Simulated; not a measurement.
# F_N in GaN (F-43m), charge +1

One charge state (+1) of a substitutional impurity in GaN (F-43m), run in a cell of 54 host atoms with 1 N taken out and 1 F put in.

Method: plane-wave PAW DFT, r2SCAN; relaxation and single points of a defect supercell at fixed charge in a uniform background.

## 1. Starting point

The cell holds 54 atoms: 27 Ga, 26 N and 1 F. Its edges and angles: a = 9.542 Å, b = 9.542 Å, c = 9.542 Å, α = 60.0°, β = 60.0°, γ = 60.0°. It derives from GaN (space group F-43m). Nearest the centre at fractional (0.417, 0.417, 0.417): F28 at 0.00 Å, Ga29 at 1.95 Å, Ga45 at 1.95 Å, Ga33 at 1.95 Å, Ga27 at 1.95 Å, N46 at 3.18 Å, N34 at 3.18 Å, N16 at 3.18 Å. The cell carries charge +1.

Structure file:

```xyz
54
Lattice="0.0000 6.7473 6.7473 6.7473 0.0000 6.7473 6.7473 6.7473 0.0000" Properties=species:S:1:pos:R:3 pbc="T T T"
Ga    0.0000    0.0000    0.0000
N     1.1245    1.1245    1.1245
Ga    2.2491    2.2491    0.0000
N     3.3736    3.3736    1.1245
Ga    4.4982    4.4982    0.0000
N     5.6227    5.6227    1.1245
Ga    2.2491    0.0000    2.2491
N     3.3736    1.1245    3.3736
Ga    4.4982    2.2491    2.2491
N     5.6227    3.3736    3.3736
Ga    6.7473    4.4982    2.2491
N     7.8718    5.6227    3.3736
Ga    4.4982    0.0000    4.4982
N     5.6227    1.1245    5.6227
Ga    6.7473    2.2491    4.4982
N     7.8718    3.3736    5.6227
Ga    8.9964    4.4982    4.4982
N    10.1209    5.6227    5.6227
Ga    0.0000    2.2491    2.2491
N     1.1245    3.3736    3.3736
Ga    2.2491    4.4982    2.2491
N     3.3736    5.6227    3.3736
Ga    4.4982    6.7473    2.2491
N     5.6227    7.8718    3.3736
Ga    2.2491    2.2491    4.4982
N     3.3736    3.3736    5.6227
Ga    4.4982    4.4982    4.4982
F     5.6227    5.6227    5.6227
Ga    6.7473    6.7473    4.4982
N     7.8718    7.8718    5.6227
Ga    4.4982    2.2491    6.7473
N     5.6227    3.3736    7.8718
Ga    6.7473    4.4982    6.7473
N     7.8718    5.6227    7.8718
Ga    8.9964    6.7473    6.7473
N    10.1209    7.8718    7.8718
Ga    0.0000    4.4982    4.4982
N     1.1245    5.6227    5.6227
Ga    2.2491    6.7473    4.4982
N     3.3736    7.8718    5.6227
Ga    4.4982    8.9964    4.4982
N     5.6227   10.1209    5.6227
Ga    2.2491    4.4982    6.7473
N     3.3736    5.6227    7.8718
Ga    4.4982    6.7473    6.7473
N     5.6227    7.8718    7.8718
Ga    6.7473    8.9964    6.7473
N     7.8718   10.1209    7.8718
Ga    4.4982    4.4982    8.9964
N     5.6227    5.6227   10.1209
Ga    6.7473    6.7473    8.9964
N     7.8718    7.8718   10.1209
Ga    8.9964    8.9964    8.9964
N    10.1209   10.1209   10.1209
```

Screening for the image-charge correction: ε∞ = 6.00, ε0 = 10.56, computed on the host (DFPT, PBEsol, on the r2SCAN cell), and a cell off the functional's own equilibrium shifts the ionic part.

The cell's shortest repeat is 9.5 Å.

The run is spin-polarised, with the moment locked to 1 μB.

## 2. Geometry, r2SCAN

Each atom starts 0.05 Å or so off its site in a random direction: a symmetric start keeps its symmetry, and would miss off-centre moves and Jahn–Teller distortions. Forces are taken on a 2×2×2 shifted mesh. The cell holds 1 electron fewer than the neutral one, with a uniform background that keeps it neutral on the whole. The electron count is odd, so at least one spin is unpaired; this run locks the moment at 1 μB.

qp1_M1.relax/input.yaml reads:

```yaml
crystal:
  lattice:
    - [0.0, 2.24909694, 2.24909694]
    - [2.24909694, 0.0, 2.24909694]
    - [2.24909694, 2.24909694, 0.0]
  atoms:
    - { symbol: Ga, position: [0.0, 0.0, 0.0] }
    - { symbol: "N", position: [0.25, 0.25, 0.25] }
  supercell: [3, 3, 3]
  defects: [{ substitution: { at: 27, symbol: F } }]
total_charge: 1
basis:
  ecutwfc: 500
  xc_grid: 2
hamiltonian:
  xc: r2scan
  pseudopotentials: { kind: paw, paw: { folder: soft_1 } }
kpoints:
  mp_grid: { grid: [2, 2, 2], shift: [0.5, 0.5, 0.5] }
magnetization:
  spin_polarized: true
  initial_magnetization: 1
  spin_locking: { lock_magnetization: hard }
scf:
  occupations: { method: fixed }
  max_iter: 60
output:
  forces: true
  charged_corrections: { epsilon: 6.0, static_epsilon: 10.56 }
relax:
  f_tol: 0.02
  max_steps: 80
  random_displacement: { amplitude: 0.05, seed: 7478 }
checkpoint:
  write: "../qp1_M1.relax.run"
  compress: false
  write_wavefunctions: true
  write_every: 100000
```

Command:

```console
$ dft run input.yaml --threads 4 --pin off --max-ram 15073MiB --backend cpu --events-out ev --progress --plain --runs-dir out
```

Numbers of over 12 decimals in the logs are rounded to 6 here.

Log:

```text
[... repeated set-up lines and file paths are left out, and long positions are rounded to six places ...]
Warning: This run holds its total moment fixed (magnetization.spin_locking.lock_magnetization: hard) and mixes its density by anderson or broyden (scf.mixing.algorithm, typed or taken by auto). [...]
Engine: dft, x86_64-unknown-linux-gnu
Pseudopotentials: kind: paw
Pseudopotential: Ga, paw, valence charge 13, recommended cutoff 500 eV (meta_gga), soft_1/Ga.paw
Pseudopotential: N, paw, valence charge 5, recommended cutoff 500 eV (meta_gga), soft_1/N.paw
Pseudopotential: F, paw, valence charge 7, recommended cutoff 500 eV (meta_gga), soft_1/F.paw
Functional definition: r2SCAN
  parameter k0 = 0.174
  parameter k1 = 0.065
  parameter a1 = 4.9479
  exchange = r2scan_x(k0 = k0, k1 = k1, a1 = a1)
  correlation = r2scan_c
Crystal: 54 atoms, lattice volume = 614.353 Å³
Basis set: ecut = 500 eV, 15593 PW (Γ), exchange–correlation on 144×144×144 points (8 copies of the dense FFT grid, shifted against one another)
Bands: 298, of which v1, the nominal top of the filled ones, is band 244 counted from 1 (243 counted from 0)
Symmetry: 1 space group operations
k-points: 4 of 8 (time reversal used)
Non-local potential: Ga, projectors of the file, l = 0: 2, l = 1: 2, l = 2: 3, l = 3: 1
Non-local potential: N, projectors of the file, l = 0: 2, l = 1: 2, l = 2: 1
Non-local potential: F, projectors of the file, l = 0: 2, l = 1: 2, l = 2: 1
PAW form: soft (Blöchl's): semilocal exchange-correlation on the pseudo side does not see the compensation charge
PAW frozen core: Ga, regenerated for the run's functional (the file was generated under x = pbe(κ = 0.804, μ = 0.219515), c = pbe(β = 0.066725))
PAW frozen core: N, regenerated for the run's functional (the file was generated under x = pbe(κ = 0.804, μ = 0.219515), c = pbe(β = 0.066725))
PAW frozen core: F, regenerated for the run's functional (the file was generated under x = pbe(κ = 0.804, μ = 0.219515), c = pbe(β = 0.066725))
PAW one-centre angular grid: Ga, 590 points (default); XC on 160 Gauss nodes
PAW one-centre angular grid: N, 302 points (default); XC on 160 Gauss nodes
PAW one-centre angular grid: F, 302 points (default); XC on 160 Gauss nodes
Initial density: superposition of atomic densities (chi_scale 0.1, normalization cell, long waves kept (reshape's long-wave potential 0.49 eV rms))
Starting moments: Σ|m| = 1 μB on 54 of 54 sites
Initial wavefunctions: pseudopotential atomic-orbital guess
Functional: x = r2scan, c = r2scan; τ floored in thin density (d = 2e-4 eV/Å³)
SCF iter   1: F=—  HF=-113227.902421 eV  |F-HF|=—  |Δ(HF+E_count)|=         —  Δρ=8.00e-2 (↑7.78e-2 ↓8.00e-2)  dr2=1.67e2  dr2_τ=2.41e0  dr2_m=2.61e-2  M=1.000 μB ∫|m|=1.036 μB  β_m=1.20  ethr=3.10e-3  ⟨swp⟩=4.2  Hψ=6331  notcnv=0  defer=398
preconditioner: auto → Resta (q_TF=auto, 2.625 Å⁻¹)  ε∞=4.3  [insulator: Δε(μ)=0.596 eV  Ē_g=18.136 eV  n_scr=168 (ndim 8)  ℏωp=33.1 eV  f_vac=0.000  ε∞_Penn≈4.3]
spin=Collinear: Resta preconditioning applied to the charge; magnetization (m = ρ↑ − ρ↓) channel mixes plain (no charge-response kernel on spin).
SCF iter   2: F=—  HF=-113199.253683 eV  |F-HF|=—  |Δ(HF+E_count)|=    2.86e1  Δρ=4.03e-2 (↑4.03e-2 ↓3.99e-2)  dr2=3.92e1  dr2_τ=2.46e-1  dr2_m=5.58e-3  M=1.000 μB ∫|m|=1.080 μB  β_m=1.20  ethr=3.10e-3  ⟨swp⟩=4.1  Hψ=5413  notcnv=0  defer=411  κ⁻¹=1.0e0(r=1)
SCF iter   3: F=—  HF=-113193.820405 eV  |F-HF|=—  |Δ(HF+E_count)|=    5.43e0  Δρ=2.31e-2 (↑2.29e-2 ↓2.31e-2)  dr2=1.01e1  dr2_τ=4.89e-2  dr2_m=4.10e-3  M=1.000 μB ∫|m|=1.143 μB  β_m=1.20  ethr=3.10e-3  ⟨swp⟩=3.4  Hψ=3330  notcnv=0  defer=417  κ⁻¹=7.2e-2(r=2)
SCF iter   4: F=—  HF=-113192.671824 eV  |F-HF|=—  |Δ(HF+E_count)|=    1.15e0  Δρ=1.08e-2 (↑1.08e-2 ↓1.07e-2)  dr2=1.82e0  dr2_τ=1.80e-2  dr2_m=2.60e-3  M=1.000 μB ∫|m|=1.176 μB  β_m=1.20  ethr=2.08e-3  ⟨swp⟩=3.8  Hψ=3887  notcnv=0  defer=414  κ⁻¹=6.1e-3(r=3)
SCF iter   5: F=—  HF=-113192.431644 eV  |F-HF|=—  |Δ(HF+E_count)|=   2.40e-1  Δρ=3.84e-3 (↑3.78e-3 ↓3.84e-3)  dr2=2.52e-1  dr2_τ=2.34e-3  dr2_m=2.32e-3  M=1.000 μB ∫|m|=1.092 μB  β_m=1.20  ethr=3.75e-4  ⟨swp⟩=3.9  Hψ=4606  notcnv=0  defer=420  κ⁻¹=1.6e-3(r=4)
SCF iter   6: F=—  HF=-113192.471038 eV  |F-HF|=—  |Δ(HF+E_count)|=   3.94e-2  Δρ=2.16e-3 (↑2.15e-3 ↓2.16e-3)  dr2=6.56e-2  dr2_τ=5.19e-4  dr2_m=5.09e-4  M=1.000 μB ∫|m|=1.110 μB  β_m=1.20  ethr=5.17e-5  ⟨swp⟩=3.5  Hψ=3968  notcnv=0  defer=420  κ⁻¹=2.7e-4(r=5)
SCF iter   7: F=—  HF=-113192.496313 eV  |F-HF|=—  |Δ(HF+E_count)|=   2.53e-2  Δρ=1.34e-3 (↑1.34e-3 ↓1.24e-3)  dr2=2.15e-2  dr2_τ=1.32e-4  dr2_m=2.72e-4  M=1.000 μB ∫|m|=1.119 μB  β_m=1.20  ethr=1.35e-5  ⟨swp⟩=2.6  Hψ=4041  notcnv=0  defer=420  κ⁻¹=1.1e-4(r=6)
SCF iter   8: F=—  HF=-113192.504810 eV  |F-HF|=—  |Δ(HF+E_count)|=   8.50e-3  Δρ=4.83e-4 (↑4.29e-4 ↓4.83e-4)  dr2=2.59e-3  dr2_τ=3.56e-5  dr2_m=1.83e-5  M=1.000 μB ∫|m|=1.117 μB  β_m=1.20  ethr=4.42e-6  ⟨swp⟩=2.2  Hψ=4031  notcnv=0  defer=420  κ⁻¹=2.4e-5(r=7)
SCF iter   9: F=—  HF=-113192.504765 eV  |F-HF|=—  |Δ(HF+E_count)|=   4.49e-5  Δρ=1.75e-4 (↑1.64e-4 ↓1.75e-4)  dr2=4.23e-4  dr2_τ=2.79e-6  dr2_m=1.99e-6  M=1.000 μB ∫|m|=1.114 μB  β_m=1.20  ethr=5.32e-7  ⟨swp⟩=2.1  Hψ=4299  notcnv=0  defer=420  κ⁻¹=2.6e-6(r=8)
SCF iter  10: F=—  HF=-113192.505091 eV  |F-HF|=—  |Δ(HF+E_count)|=   3.27e-4  Δρ=9.06e-5 (↑8.62e-5 ↓9.06e-5)  dr2=1.01e-4  dr2_τ=1.77e-6  dr2_m=6.82e-7  M=1.000 μB ∫|m|=1.114 μB  β_m=1.20  ethr=8.69e-8  ⟨swp⟩=2.0  Hψ=3872  notcnv=0  defer=420  κ⁻¹=3.1e-6(r=8)
SCF iter  11: F=—  HF=-113192.505195 eV  |F-HF|=—  |Δ(HF+E_count)|=   1.04e-4  Δρ=3.84e-5 (↑3.54e-5 ↓3.84e-5)  dr2=1.29e-5  dr2_τ=1.37e-7  dr2_m=3.82e-7  M=1.000 μB ∫|m|=1.115 μB  β_m=1.20  ethr=2.08e-8  ⟨swp⟩=2.0  Hψ=3934  notcnv=0  defer=420  κ⁻¹=1.4e-6(r=8)
SCF iter  12: F=-113192.505221 eV  HF=-113192.505213 eV  |F-HF|=7.81e-6  |Δ(HF+E_count)|=   1.78e-5  Δρ=2.60e-5 (↑2.60e-5 ↓2.53e-5)  dr2=7.16e-6  dr2_τ=5.37e-8  dr2_m=1.92e-8  M=1.000 μB ∫|m|=1.114 μB  ethr=2.05e-9  ⟨swp⟩=3.4  Hψ=6288  notcnv=0
SCF 1 converged in 12 iterations: F = -113192.505221 eV  dr2 = 7.16e-6
  greatest PAW one-centre occupation: 0.995 electrons in one spin orbital (limit 2), on the Ga atom at site 32 (counted from 0), in its partial waves of l = 2
relax step   1: F+E_penalty+E_count = -113192.50522095 eV  Δ(F+E_penalty+E_count) = +0.000e0 eV  max|allowed force component| = 3.027e0 eV/Å  Δτ_max = 0.0000 Å  (12 SCF iters, dr2 threshold 1.00e-5 eV, accepted)
[... the SCF cycles and remarks between the steps are left out from here to the last step ...]
relax step   2: F+E_penalty+E_count = -113194.41784705 eV  Δ(F+E_penalty+E_count) = -1.913e0 eV  max|allowed force component| = 1.385e0 eV/Å  Δτ_max = 0.1200 Å  (8 SCF iters, dr2 threshold 1.00e-4 eV, accepted)
relax step   3: F+E_penalty+E_count = -113195.01802448 eV  Δ(F+E_penalty+E_count) = -6.002e-1 eV  max|allowed force component| = 1.435e-1 eV/Å  Δτ_max = 0.1945 Å  (8 SCF iters, dr2 threshold 1.00e-4 eV, accepted)
relax step   4: F+E_penalty+E_count = -113195.04251207 eV  Δ(F+E_penalty+E_count) = -2.449e-2 eV  max|allowed force component| = 1.709e-1 eV/Å  Δτ_max = 0.0720 Å  (9 SCF iters, dr2 threshold 1.29e-6 eV, accepted)
relax step   5: F+E_penalty+E_count = -113195.08087289 eV  Δ(F+E_penalty+E_count) = -3.836e-2 eV  max|allowed force component| = 1.202e-1 eV/Å  Δτ_max = 0.1294 Å  (10 SCF iters, dr2 threshold 1.82e-6 eV, accepted)
relax step   6: F+E_penalty+E_count = -113195.06222920 eV  Δ(F+E_penalty+E_count) = +1.864e-2 eV  max|allowed force component| = 2.597e-1 eV/Å  Δτ_max = 0.1954 Å  (9 SCF iters, dr2 threshold 7.15e-6 eV, rejected (line search))
relax step   7: F+E_penalty+E_count = -113195.08871497 eV  Δ(F+E_penalty+E_count) = -7.842e-3 eV  max|allowed force component| = 5.487e-2 eV/Å  Δτ_max = 0.0864 Å  (11 SCF iters, accepted)
relax step   8: F+E_penalty+E_count = -113195.08968173 eV  Δ(F+E_penalty+E_count) = -9.668e-4 eV  max|allowed force component| = 3.187e-3 eV/Å  Δτ_max = 0.0086 Å  (7 SCF iters, dr2 threshold 6.27e-7 eV, accepted)
iter 1 solved again at ethr=2.50e-11 eV; its pass at ethr=3.10e-3 eV (dr2=1.22e-7 eV) is discarded
SCF iter   1: F=—  HF=-113195.089682 eV  |F-HF|=—  |Δ(HF+E_count)|=         —  Δρ=3.10e-6 (↑3.10e-6 ↓2.82e-6)  dr2=1.22e-7  dr2_τ=1.84e-9  dr2_m=2.30e-9  M=1.000 μB ∫|m|=1.100 μB  β_m=1.20  ethr=2.50e-11  ⟨swp⟩=1.0  Hψ=6056  notcnv=0  defer=393
SCF iter   2: F=-113195.089682 eV  HF=-113195.089682 eV  |F-HF|=7.03e-8  |Δ(HF+E_count)|=   8.18e-8  Δρ=2.13e-6 (↑2.13e-6 ↓2.13e-6)  dr2=7.46e-8  dr2_τ=1.09e-9  dr2_m=9.61e-11  M=1.000 μB ∫|m|=1.100 μB  ethr=2.05e-11  ⟨swp⟩=1.5  Hψ=6344  notcnv=0
SCF 9 converged in 2 iterations: F = -113195.089682 eV  dr2 = 7.46e-8
relax step   9: F+E_penalty+E_count = -113195.08968175 eV  Δ(F+E_penalty+E_count) = -2.049e-8 eV  max|allowed force component| = 3.185e-3 eV/Å  Δτ_max = 0.0000 Å  (2 SCF iters, accepted)
NSCF: frozen V_eff on 4 k-points
the band table was solved once a step of the walk had ended and its energy, with any forces and stress, was formed, with the checks that follow a solve (9189 applications of the Hamiltonian). They found nothing against the state; [...]
iter 1 solved again at ethr=1.53e-11 eV; its pass at ethr=3.10e-3 eV (dr2=7.45e-8 eV) is discarded
SCF iter   1: F=—  HF=-113195.089682 eV  |F-HF|=—  |Δ(HF+E_count)|=         —  Δρ=2.13e-6 (↑2.13e-6 ↓2.13e-6)  dr2=7.45e-8  dr2_τ=1.09e-9  dr2_m=9.59e-11  M=1.000 μB ∫|m|=1.100 μB  β_m=1.20  ethr=1.53e-11  ⟨swp⟩=1.0  Hψ=6624  notcnv=0
SCF iter   2: F=-113195.089682 eV  HF=-113195.089682 eV  |F-HF|=3.91e-8  |Δ(HF+E_count)|=   4.23e-8  Δρ=1.60e-6 (↑1.60e-6 ↓1.60e-6)  dr2=4.62e-8  dr2_τ=5.98e-10  dr2_m=3.95e-12  M=1.000 μB ∫|m|=1.100 μB  ethr=1.53e-11  ⟨swp⟩=3.0  Hψ=6197  notcnv=0
SCF 10 converged in 2 iterations: F = -113195.089682 eV  dr2 = 4.62e-8
NSCF: frozen V_eff on 4 k-points
the band table was solved once a step of the walk had ended and its energy, with any forces and stress, was formed, with the checks that follow a solve (7122 applications of the Hamiltonian). They found nothing against the state; [...]
SCF converged after 2 iterations
Stability not checked: this state was not tested for a lower state beside it, because the mixer in use, unlike msr1, does not test its closes by its own steps (another_mixer; see scf.mixing.algorithm and scf.lower_state_search)
Magnetization: 1.0000 μB (244.0000 up, 243.0000 down)
Absolute magnetization: 1.0945 μB (∫|ρ↑−ρ↓|, with the PAW one-centre terms)
Spin contamination: 0.0034 ħ² per cell (⟨S²⟩ above its minimum at these occupations)
Per-site moments (μB) at R_I (Å): [(0.000136268, 0.802182), (0.00163533, 0.803162), (0.0018139, 0.800852), [... 51 left out ...]
Free energy (F): -113195.089682 eV
Harris-Foulkes:  -113195.089682 eV  (|F-HF|=3.91e-8)
Internal energy: -113195.089682 eV  (E = F + TS)
E sigma→0 (E₀):  -113195.089682 eV
Fermi energy:    11.692301 (↑ 11.692301, ↓ 9.330439) eV
--- Per-component energies (eV) ---
  E_band       = -452.435678
  E_kinetic    = 6556.044537
  E_local      = -38556.634217  (includes V_loc(G=0)·N_el)
  E_nonlocal   = -1383.970609
  E_hartree    = 24386.985973
  E_xc         = -3137.700196
  E_vxc        = -3798.150955  (∫ρ·V_xc dr)
  E_paw        = -57890.232555  (= ΣΔE_a)
  E_vpaw       = -12252.521805  (= ΣTr[D̂ρ^β])
  E_aug_tail   = 0.000761  (compensation charges beyond the density's cutoff)
  E_vtau       = 208.823842  (kinetic-family band-sum trace: ∫τ·v_τ [+ j·A + Jᵃ·Aᵃ] dr)
  E_ewald      = -43151.150537
  E_core_change = -18.432841  (= ΣΔE_core)
  E_smearing   = -0.000000  (= −TS)
  E_closure    = 0.000000  (closes the sum)
  E_deformation_potential = 18.055256  (in the stress; not in F)
  Σ components = -113195.089682   (vs F -113195.089682, Δ=0.00e0)
--- Forces (eV/Å), atoms counted from 1 ---
  atom   1  Ga    -0.00013684    -0.00026757    -0.00002487
  atom   2  N      0.00063564     0.00044900     0.00015585
  [... 9 atoms left out ...]
  atom  12  N      0.00047216     0.00033094    -0.00152208
  [... 3 atoms left out ...]
  atom  16  N     -0.00092511    -0.00034243     0.00092727
  [... 10 atoms left out ...]
  atom  27  Ga    -0.00223686    -0.00191073     0.00023913
  atom  28  F     -0.00174753    -0.00071842     0.00073422
  atom  29  Ga     0.00142138     0.00136539     0.00160121
  atom  30  N      0.00031551     0.00023418     0.00062801
  [... 2 atoms left out ...]
  atom  33  Ga     0.00235855    -0.00092779     0.00255042
  atom  34  N     -0.00091795     0.00059990    -0.00043889
  [... 10 atoms left out ...]
  atom  45  Ga    -0.00146076     0.00239125     0.00278413
  atom  46  N      0.00067946    -0.00137900    -0.00098320
  [... 8 atoms left out ...]
  max |Σ_I F_I| component: 7.65e-3 eV/Å
--- Charged-cell corrections in eV (Makov–Payne, q = +1.000 e, ε = 10.560) ---
  F (periodic)     = -113195.089682  (uncorrected; the corrections below are reported, never added to it)
  E_corr1          = +0.231646  (monopole, q²α_M/2εL)
  F Makov-Payne    = -113194.858036  (F + E_corr1; no measured alignment; for a localised charge, not one spread in a band: unchecked)
  no potential alignment in this run, which stands beside a crystal: run the host's input off dft write-host-input, and read the two finished runs by dft place-levels (neither reads a slab, a wire or a sheet, whose cell leaves a vacuum)
--- Band table (eV; the first three rows and the last of 8) ---
  k-point 0 ↑: bands = ["-16.9948", "-7.2914", "-6.8436", "-6.7254", [... 290 left out ...] "18.7978", "19.0135", "19.6491", "19.6491"]
  k-point 1 ↑: bands = ["-16.9948", "-7.1196", "-6.9803", "-6.8057", [... 290 left out ...] "18.5614", "19.0806", "19.3156", "19.4030"]
  [... further k-points left out ...]
--- Relaxed structure (9 steps of the walk, 8 accepted, 0 SCFs on fresh bases) ---
  F+E_penalty+E_count = -113195.08968175 eV   max|allowed force component| = 3.185e-3 eV/Å
  atoms:
    - { symbol: Ga, position: [-0.000573, -0.001852, -0.000386] }
    - { symbol: N, position: [0.083015, 0.081731, 0.083186] }
    [... 9 atoms left out ...]
    - { symbol: N, position: [0.082410, 0.416189, 0.749217] }
    [... 3 atoms left out ...]
    - { symbol: N, position: [0.082402, 0.747763, 0.417649] }
    [... 10 atoms left out ...]
    - { symbol: Ga, position: [0.329650, 0.328368, 0.329846] }
    - { symbol: F, position: [0.438922, 0.437694, 0.439254] }
    - { symbol: Ga, position: [0.324747, 0.323471, 0.693725] }
    - { symbol: N, position: [0.416931, 0.415654, 0.752140] }
    [... 2 atoms left out ...]
    - { symbol: Ga, position: [0.324765, 0.692192, 0.324959] }
    - { symbol: N, position: [0.416926, 0.750669, 0.417119] }
    [... 10 atoms left out ...]
    - { symbol: Ga, position: [0.693451, 0.323493, 0.324965] }
    - { symbol: N, position: [0.751946, 0.415650, 0.417118] }
    [... 8 atoms left out ...]
```

Run time: 18 min. Hardware: 4 threads of Intel Xeon Platinum 8375C at 2.90GHz (Ice Lake), shared host; peak memory 6.2 GiB.

Relaxation path:

```
step  energy less that of the first step (eV)  largest force component (eV/Å)
   1                                   0.0000                          3.0268
   2                                  -1.9126                          1.3848
   3                                  -2.5128                          0.1435
   4                                  -2.5373                          0.1709
   5                                  -2.5757                          0.1202
   6                                  -2.5570                          0.2597
   7                                  -2.5835                          0.0549
   8                                  -2.5845                          0.0032
   9                                  -2.5845                          0.0032
```

Relaxation step 6 was tried and not accepted.

The atoms that moved most (Å, from the sites as typed, ahead of the random displacement, the mean shift of all atoms taken out):

```
atom      dx      dy      dz  length
 F28   0.296   0.296   0.295   0.512
Ga29   0.118   0.118  -0.121   0.206
Ga33   0.118  -0.121   0.118   0.206
Ga45  -0.121   0.118   0.117   0.206
Ga27  -0.055  -0.055  -0.055   0.096
 N22  -0.023  -0.004  -0.023   0.033
 N10  -0.004  -0.023  -0.023   0.033
 N26  -0.023  -0.023  -0.004   0.033
```

The largest force component ends at 0.0032 eV/Å, within the tolerance of 0.02 eV/Å. The energy fell by 2.58 eV, counted from the randomly displaced start.

Neighbours of F28 at the end:

```
atom  distance (Å)
Ga29         2.041
Ga33         2.041
Ga45         2.042
Ga27         2.556
 N30         2.791
 N34         2.792
 N46         2.792
 N12         3.224
 N24         3.224
 N16         3.224
 N40         3.225
 N32         3.225
 N44         3.225
```

[end of part 1 of 2]

[Logs are printed without paths, hosts, clocks, repeated set-up lines and the standing remarks that a program may print on its own settings, such as how far it seeks lower states.]

[Hosts, paths, dates, database ids (printed as entryN), source tags and the programs' standing remarks are cut or masked in the printed files.]

[A defect's name tells the site on which it was built; relaxed atoms can leave that site.]

[For some hosts the program warned that the k-mesh of the response run may be too coarse for force constants and the static dielectric constant; such warnings are not shown here.]
